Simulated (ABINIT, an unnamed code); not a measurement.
# A GW chain in ABINIT: K2LiGaF6 (Fm-3m), part 3 of 3

Aim: the G0W0 gap of K2LiGaF6 (Fm-3m) on PBEsol, step by step.

ABINIT 10.8.3; PBEsol and many-body steps on it, plane waves. Known limits of the many-body steps: not at the basis limit; no spin-orbit coupling; coarse k mesh.

So far. Step 4 (Empty states on the mesh, 2×2×2 mesh, 117 bands): On this mesh the gap is 6.016 eV. Step 5 (Screening, 2×2×2 mesh, 107 bands, screening to 98 eV): Local fields lower ε∞ by 7 %. On a Γ-centred mesh this coarse the value itself is usually too large, while a short band sum pulls it down.

## (6) Self-energy, 2×2×2 mesh, 107 bands, screening to 98 eV

The self-energy is evaluated for the states that the input lists, and the levels follow from it, in one-shot runs by the linearised quasiparticle equation.

This step: G0W0 on PBEsol, plane waves, norm-conserving pseudopotentials.

Contents of run.abi:

```
acell 3*1.0 Angstrom
rprim 
  -0.000000000000 4.054210000000 4.054210000000
  4.054210000000 -0.000000000000 4.054210000000
  4.054210000000 4.054210000000 -0.000000000000
ntypat 4
znucl 19 3 31 9
natom 10
typat 1 1 2 3 4 4 4 4 4 4
xred 
  0.750000000000 0.750000000000 0.750000000000
  0.250000000000 0.250000000000 0.250000000000
  0.500000000000 0.500000000000 0.500000000000
  0.000000000000 0.000000000000 0.000000000000
  0.761506000000 0.238494000000 0.238494000000
  0.238494000000 0.238494000000 0.761506000000
  0.238494000000 0.761506000000 0.761506000000
  0.238494000000 0.761506000000 0.238494000000
  0.761506000000 0.238494000000 0.761506000000
  0.761506000000 0.761506000000 0.238494000000
pp_dirpath "pseudos"
pseudos "K.upf, Li.upf, Ga.upf, F.upf"
ecut 45
ngkpt 2 2 2
nshiftk 1
shiftk 0 0 0
kptopt 1
chksymbreak 0
istwfk *1
occopt 1
irdwfk 1
optdriver 4
nband 107
gwcalctyp 0
ecutsigx 45
symsigma 1
nkptgw 1
kptgw 
  0.0000000000 0.0000000000 0.0000000000
bdgw 
  40 46
ecuteps 3.6
irdscr 1
ppmodel 1
indata_prefix "in"
outdata_prefix "out"
tmpdata_prefix "tmp"
```

Launch:

```
$ OMP_NUM_THREADS=1 mpirun -n 4 abinit run.abi > log
```

Numbers of over 12 decimals in the logs are rounded to 6 here.

The program printed:

```text
.Version 10.8.3 of ABINIT. v10.8.2 released Aug 2026.

 Symmetries : space group Fm -3 m (#225); Bravais cF (face-center cubic)
[... echo of the input left out ...]
== DATASET  1 ==================================================================
-   mpi_nproc: 4, omp_nthreads: 1 (-1 if OMP is not activated)

--- !DatasetInfo
iteration_state: {dtset: 1, }
dimensions: {natom: 10, nkpt: 3, mband: 107, nsppol: 1, nspinor: 1, nspden: 1, mpw: 12986, }
cutoff_energies: {ecut:  45.0, pawecutdg:  -1.0, }
electrons: {nelect:   8.40000000E+01, charge:   0.00000000E+00, occopt:   1.00000000E+00, tsmear:   1.00000000E-02, }

 SIGMA: Calculation of the GW corrections

 Based on a program developped by R.W. Godby, V. Olevano, G. Onida, and L. Reining.
 Incorporated in ABINIT by V. Olevano, G.-M. Rignanese, and M. Torrent.
.Using double precision arithmetic ; gwpc =  8

[... cell and pseudopotentials left out ...]
--------------------------------------------------------------------------------

 ==== K-mesh for the wavefunctions ====
 Number of points in the irreducible wedge :     3
[... list of points left out ...]
 Together with 48 symmetry operations and time-reversal symmetry
 yields     8 points in the full Brillouin Zone.

 ==== Q-mesh for screening function ====
 Number of points in the irreducible wedge :     3
[... list of points left out ...]
 Together with 48 symmetry operations and time-reversal symmetry
 yields     8 points in the full Brillouin Zone.

 vcoul_init : cutoff-mode = AUXILIARY_FUNCTION
 q-points for optical limit:   1
     1)      0.000010    0.000020    0.000030
 setmesh: FFT mesh size selected  =    72x   72x   72
          total number of points  =       373248

 Number of electrons calculated from density =   84.0000; Expected =   84.0000
 average of density, n =  0.093397
 r_s =    1.3673
 omega_plasma =   29.4797 [eV]

 === KS Band Gaps ===
  >>>> For spin  1
   Minimum direct gap =   6.0157 [eV], located at k-point      :   0.0000  0.0000  0.0000
   Fundamental gap    =   6.0157 [eV], Top of valence bands at :   0.0000  0.0000  0.0000
                                       Bottom of conduction at :   0.0000  0.0000  0.0000
 SIGMA fundamental parameters:
 PLASMON POLE MODEL  1
 number of plane-waves for SigmaX                12939
 number of plane-waves for SigmaC and W            283
 number of plane-waves for wavefunctions         12939
 number of bands                                   107
 number of independent spin polarizations            1
 number of spinorial components                      1
 number of k-points in IBZ                           3
 number of q-points in IBZ                           3
 number of symmetry operations                      48
 number of k-points in BZ                            8
 number of q-points in BZ                            8
 number of frequencies for dSigma/dE                 9
 frequency step for dSigma/dE [eV]                0.25
 number of omega for Sigma on real axis              0
 max omega for Sigma on real axis  [eV]           0.00
 zcut for avoiding poles [eV]                     0.10

 EPSILON^-1 parameters (SCR file):
 dimension of the eps^-1 matrix on file            283
 dimension of the eps^-1 matrix used               283
 number of plane-waves for wavefunctions         12939
 number of bands                                   107
 number of q-points in IBZ                           3
 number of frequencies                               2
 number of real frequencies                          1
 number of imag frequencies                          1

 matrix elements of self-energy operator (all in [eV])

 Perturbative Calculation

--- !SelfEnergy_ee
iteration_state: {dtset: 1, }
kpoint     : [   0.000,    0.000,    0.000, ]
spin       : 1
KS_gap     :    6.016
QP_gap     :   10.293
Delta_QP_KS:    4.278
data: !SigmaeeData |
     Band     E0 <VxcDFT>   SigX SigC(E0)      Z dSigC/dE  Sig(E)    E-E0       E
       40   0.077 -22.688 -30.160   5.232   0.815  -0.228 -24.513  -1.825  -1.748
       41   0.077 -22.688 -30.160   5.232   0.815  -0.228 -24.513  -1.825  -1.748
       42   0.077 -22.688 -30.160   5.232   0.815  -0.228 -24.513  -1.825  -1.748
       43   6.093 -14.056  -9.138  -2.151   0.886  -0.128 -11.604   2.452   8.545
       44   9.949 -11.211  -5.658  -2.431   0.897  -0.115  -8.412   2.799  12.747
       45   9.949 -11.211  -5.658  -2.431   0.897  -0.115  -8.412   2.799  12.747
       46   9.949 -11.211  -5.658  -2.431   0.897  -0.115  -8.412   2.799  12.747

== END DATASET(S) ==============================================================
================================================================================

 -outvars: echo values of variables after computation  --------
           etotal      0.0000000000E+00
            nband         107
             nkpt           3
          spgroup         225
 [... the other variables as echoed above ...]

 Calculation completed.
```

Hardware: 4 MPI ranks of Intel Xeon Platinum 8175M at 2.50GHz (Skylake/Cascade Lake), shared host.

This step gave:

```
G0W0 gap on the points computed              : 10.29 eV
starting gap on the mesh                     : 6.016 eV
k of the valence top                         : 0, 0, 0
k of the conduction bottom                   : 0, 0, 0
Z at the valence top                         : 0.815
Z at the conduction bottom                   : 0.886
least direct G0W0 gap on the computed points : 10.29 eV
```

The gap on the mesh goes from 6.02 eV to 10.29 eV, a correction of +4.28 eV.

Limits: finite bands, cutoff and mesh; no spin-orbit coupling; coarse k mesh. v1 is the top filled band, c1 the lowest empty one. The levels before and after the correction (eV, zero at the valence-band top of each column):

```
           conduction bottom  valence top
Kohn-Sham               6.02         0.00
     G0W0              10.29         0.00
```

```
             level  energy (eV)
Kohn-Sham  Γ v3-v1        0.000
Kohn-Sham     Γ c1        6.016
Kohn-Sham  Γ c2-c4        9.872
     G0W0  Γ v3-v1        0.000
     G0W0     Γ c1       10.293
     G0W0  Γ c2-c4       14.495
```

## (8) What came out

```yaml
pbesol_gap: 6.02 eV, direct
g0w0_gap_on_the_mesh: 10.29 eV
gw_settings: 2×2×2 mesh, 107 bands, screening to 98 eV, Godby-Needs plasmon pole
known_limits: not at the basis limit; no spin-orbit coupling; coarse k mesh
```

What this shows: G0W0 moves the gap on the mesh from 6.02 eV to 10.29 eV (+4.28 eV), with Z of 0.81 and 0.89 at the edges. Local fields lower the RPA ε∞ on this mesh from 2.23 to 2.07; a Γ-centred mesh this coarse tends to raise both, most where the direct gap is narrow, while a short band sum lowers them. Only 1 of the mesh's irreducible points was corrected, so a valley elsewhere could overtake. The dearest step here is «bands along the symmetry lines». Bands and cutoff are finite, so the gap is not at the basis limit. The miss can reach some tenths of an eV and take either sign; the mesh is an error of its own. In the G0W0 run levels were corrected at 1 k point alone, so a gap called «on the mesh» is the least over those, and an edge elsewhere would be missed. The 2×2×2 mesh is coarse for this cell, which bears on the long-range parts of exchange and screening. The many-body steps are scalar-relativistic: spin-orbit coupling is not in them.

[Paths, hosts, dates, memory and timing lines, banners, echoed tables and standing remarks are left out of the program output.]

[Logs are printed without paths, hosts, clocks, repeated set-up lines and the standing remarks that a program may print on its own settings, such as how far it seeks lower states.]

[Runs of the session that timed out or met a known fault of the program may be left out.]

[Hosts, paths, dates, database ids (printed as entryN), source tags and the programs' standing remarks are cut or masked in the printed files.]

[G0W0 gaps are taken among the corrected bands and points alone; a level outside them can change the order at an edge.]

[Where the unnamed code stands beside ABINIT at settings called matched, ABINIT's density can come from a denser mesh and the files from another edition; pairs whose starting gaps differed by over 0.03 eV were left out, so agreement reads better than it is.]
